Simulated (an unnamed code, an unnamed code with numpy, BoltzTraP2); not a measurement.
# Strain and the band edges of MnBr2, part 2 of 2

What does a small strain do to the gap and valleys of MnBr2?

unnamed code; DFT PBEsol, scalar-relativistic, plane waves, PAW.

So far. Step 5 (Strained cell: uniform, -0.5 %): The pressure is 0.45 GPa.

The database entry behind the starting cell has ideal inner coordinates that were not refined, so it need not match the best structure at ambient conditions.

### 8. Strained cell: along z, +0.5 %

A stretch along z gives the potentials and stresses for that axis.

The cell differs from the one that the last finished run ended in (a 3.801 → 3.820 Å, c 6.190 → 6.221 Å; other edges change by under 0.2 %).

Input file input.yaml:

```yaml
crystal:
  lattice:
    - [3.8199999755, 0.0, 0.0]
    - [-1.9099999877, 3.3082170212, 0.0]
    - [0.0, 0.0, 6.22095]
  atoms:
    - { symbol: Mn, position: [0.0, 0.0, 0.0], spin: 4.82 }
    - { symbol: Br, position: [0.3333333333, 0.6666666667, 0.2396372578], spin: 0.13 }
    - { symbol: Br, position: [0.6666666667, 0.3333333333, 0.7603627422], spin: 0.13 }
kpoints:
  mp_grid: { grid: [6, 6, 4] }
hamiltonian:
  xc: pbesol
scf:
  occupations: { method: gaussian, width: 0.01 }
  n_extra_bands: 7
output:
  forces: true
  stress: true
  eigenvalues: true
  populations: true
  eigenstates:
    kpoints:
      - [0.5, 0.5, 0.0]
      - [0.0, 0.5, 0.0]
      - [0.5, 0.0, 0.0]
      - [0.0, 0.0, 0.5]
      - [0.0, 0.0, 0.5]
  write_potential: true
  volumetric_format: npy
magnetization:
  spin_polarized: true
relax:
  adjacent_minimum: "off"
  f_tol: 0.002
  max_steps: 30
```

The run is started by

```sh
$ dft run input.yaml --threads 2 --pin off --max-ram 5120MiB --backend cpu --events-out ev --progress --plain --runs-dir out
```

Numbers of over 12 decimals in the logs are rounded to 6 here.

The program printed:

```text
[...]
Crystal: 3 atoms, lattice volume = 78.617 Å³
Basis set: ecut = 420 eV, 1545 PW (Γ), exchange–correlation on 54×54×90 points (8 copies of the dense FFT grid, shifted against one another)
Bands: 22, of which v1, the nominal top of the filled ones, is band 15 counted from 1 (14 counted from 0)
Symmetry: 12 space group operations
[...]
atoms:
    - { symbol: Mn, position: [0, 0, 0.0] }
    - { symbol: Br, position: [0.333333, 0.666667, 0.238601] }
    - { symbol: Br, position: [0.666667, 0.333333, 0.761399] }
--- Löwdin populations: 3 sites ---
  site symbol       q [e]    m [muB]
     0     Mn     13.9841     4.6091
     1     Br      7.4240     0.1777
     2     Br      7.4240     0.1777
  spilling = 0.005791 (of n_electrons = 29.000000)
[key lines of the parts left out:]
SCF converged after 3 iterations
Magnetization: 5.0000 μB (17.0000 up, 12.0000 down)
Free energy (F): -9343.777319 eV
Fermi energy:    5.861556 eV
P = ⅓ Tr σ = 0.0516 GPa (0.516 kbar)
```

Run time: 3.5 s. Hardware: 2 threads of AMD EPYC 9R45, shared host; peak memory 0.46 GiB; 6.6 s of CPU time.

From the run's Fermi level; bands 1 to 29 are filled; both spin channels merged, filled and empty levels each in order. Levels at the listed points:

```
 k1   k2   k3  band 27 (eV)  band 28 (eV)  band 29 (eV)  band 30 (eV)  band 31 (eV)  band 32 (eV)
0.5  0.5    0        -2.633        -1.023       -0.7282        0.6411          1.48          1.52
  0  0.5    0        -2.633        -1.023       -0.7282        0.6411          1.48          1.52
0.5    0    0        -2.633        -1.023       -0.7282        0.6411          1.48          1.52
  0    0  0.5        -2.242        -0.641        -0.641        0.9809        0.9809         1.177
  0    0  0.5        -2.242        -0.641        -0.641        0.9809        0.9809         1.177
```

### 9. Strained cell: along z, -0.5 %

The opposite sign, so that central differences cancel the even orders.

The cell differs from the one that the last finished run ended in (c 6.221 → 6.159 Å).

input.yaml: that of step 8 with these lines changed.

```diff
@@ -4,3 +4,3 @@
     - [-1.9099999877, 3.3082170212, 0.0]
-    - [0.0, 0.0, 6.22095]
+    - [0.0, 0.0, 6.15905]
   atoms:
```

The program printed:

```text
[...]
Crystal: 3 atoms, lattice volume = 77.834 Å³
Basis set: ecut = 420 eV, 1521 PW (Γ), exchange–correlation on 54×54×90 points (8 copies of the dense FFT grid, shifted against one another)
Bands: 22, of which v1, the nominal top of the filled ones, is band 15 counted from 1 (14 counted from 0)
Symmetry: 12 space group operations
[...]
atoms:
    - { symbol: Mn, position: [0, 0, 0.0] }
    - { symbol: Br, position: [0.333333, 0.666667, 0.240657] }
    - { symbol: Br, position: [0.666667, 0.333333, 0.759343] }
--- Löwdin populations: 3 sites ---
  site symbol       q [e]    m [muB]
     0     Mn     13.9849     4.6082
     1     Br      7.4235     0.1780
     2     Br      7.4235     0.1780
  spilling = 0.005798 (of n_electrons = 29.000000)
[key lines of the parts left out:]
SCF converged after 3 iterations
Magnetization: 5.0000 μB (17.0000 up, 12.0000 down)
Free energy (F): -9343.774529 eV
Fermi energy:    5.976287 eV
P = ⅓ Tr σ = 0.1578 GPa (1.578 kbar)
```

Wall time 3.5 s (2 threads); peak memory 0.46 GiB.

From the run's Fermi level; bands 1 to 29 are filled; both spin channels merged, filled and empty levels each in order. Levels at the listed points:

```
 k1   k2   k3  band 27 (eV)  band 28 (eV)  band 29 (eV)  band 30 (eV)  band 31 (eV)  band 32 (eV)
0.5  0.5    0        -2.635        -1.032       -0.7182        0.6356         1.477         1.516
  0  0.5    0        -2.635        -1.032       -0.7182        0.6356         1.477         1.516
0.5    0    0        -2.635        -1.032       -0.7182        0.6356         1.477         1.516
  0    0  0.5        -2.256       -0.6355       -0.6355        0.9768        0.9768         1.174
  0    0  0.5        -2.256       -0.6355       -0.6355        0.9768        0.9768         1.174
```

### 10. Deformation potentials

Levels of different cells share no zero. Differences between bands need none; single edges are taken against the potential at the nuclei.

This step: DFT PBEsol, scalar-relativistic, plane waves, PAW (unnamed code with numpy post-processing).

This step gave:

```yaml
modulus_for_uniform_scaling_voigt: 21.6 GPa
conduction_volume_potential: 0.946 eV, from the electrostatic potential at the nuclei
valence_volume_potential: -1.927 eV, from the electrostatic potential at the nuclei
longitudinal_constants: 55.6, 55.6, 18.1 GPa, along x, y and z of the run's Cartesian frame, ions relaxed
effective_acoustic_potentials: 0.96, 2.05 eV, electrons and holes, as the scattering model takes them: the volume part, with a shear part where a uniaxial potential or b and d were obtained; below cubic symmetry the r.m.s. over the strain directions that were run, each counted once
bulk_modulus: 15.2 GPa
volume_deformation_potential_of_the_gap: 2.874 eV, dE_gap/dlnV
pressure_coefficient_of_the_gap: -121 meV/GPa
```

Central differences at +-0.005; hydro per unit volume strain; mean over a degenerate set; potential at the nuclei: smooth potential under a Gaussian of 0.2 Å, mean over atoms; neither reference gives absolute potentials. Deformation, by row:

```
strain        band  point  kx (Å⁻¹)  ky (Å⁻¹)  kz (Å⁻¹)  dE/d(strain), from the electrostatic potential at the nuclei (eV)  the same from the deepest semicore band (eV)  lowest branch less the mean (eV)  highest branch less the mean (eV)
 hydro  conduction      M    -0.822     0.475         0                                                              0.946                                             -                                 -                                  -
 hydro  conduction      A         0         0    -0.508                                                             -0.374                                             -                                 0                                  0
 hydro     valence      A         0         0    -0.508                                                             -1.927                                             -                                 0                                  0
    xx  conduction      M    -0.822     0.475         0                                                               1.23                                             -                                 -                                  -
    xx  conduction      M         0     -0.95         0                                                               1.56                                             -                                 -                                  -
    xx  conduction      A         0         0    -0.508                                                             -0.569                                             -                            -1.291                              1.291
    xx     valence      A         0         0    -0.508                                                             -2.417                                             -                              -1.3                                1.3
    zz  conduction      M    -0.822     0.475         0                                                              0.163                                             -                                 -                                  -
    zz  conduction      A         0         0    -0.508                                                              0.017                                             -                                 0                                  0
    zz     valence      A         0         0    -0.508                                                             -0.935                                             -                                 0                                  0
```

One per cent more volume, by uniform scaling, moves the gap of 1.28 eV by +29 meV.

### 11. Summary of results

```yaml
modulus_for_uniform_scaling_voigt: 21.6 GPa
conduction_volume_potential: 0.946 eV, from the electrostatic potential at the nuclei
valence_volume_potential: -1.927 eV, from the electrostatic potential at the nuclei
longitudinal_constants: 55.6, 55.6, 18.1 GPa, along x, y and z of the run's Cartesian frame, ions relaxed
effective_acoustic_potentials: 0.96, 2.05 eV, electrons and holes, as the scattering model takes them: the volume part, with a shear part where a uniaxial potential or b and d were obtained; below cubic symmetry the r.m.s. over the strain directions that were run, each counted once
bulk_modulus: 15.2 GPa
volume_deformation_potential_of_the_gap: 2.874 eV, dE_gap/dlnV
pressure_coefficient_of_the_gap: -121 meV/GPa
```

In words: The gap changes by 2.87 eV per unit of uniform volume strain, and by -121 meV per GPa of hydrostatic pressure. Uniform shrinking of the cell narrows the gap. Pressure strains the axes unevenly, the soft one most, so the pressure coefficient follows from the strain along each axis and is not the volume potential over the bulk modulus. Differences between bands need no reference. Shifts of a single edge depend on the reference, and the one used here is not absolute. Spin–orbit coupling is left out, which can shift and split bands of the heavier elements. The cell carries a net moment that comes from the starting order; the ground state may order otherwise, with other bands. If the crystal is layered, the relaxed spacing and all that follows from it lack the dispersion forces that bind the layers. Below cubic symmetry pressure strains the axes unequally, so the pressure coefficient is built from the potentials along the axes and differs from −a/B. With a net moment the two band edges can belong to opposite spins, so this gap need not be an optical one.

[Launcher and loader lines and one remark on files are left out of these logs.]

[Logs are printed without paths, hosts, clocks, repeated set-up lines and the standing remarks that a program may print on its own settings, such as how far it seeks lower states.]

[Hosts, paths, dates, database ids (printed as entryN), source tags and the programs' standing remarks are cut or masked in the printed files.]
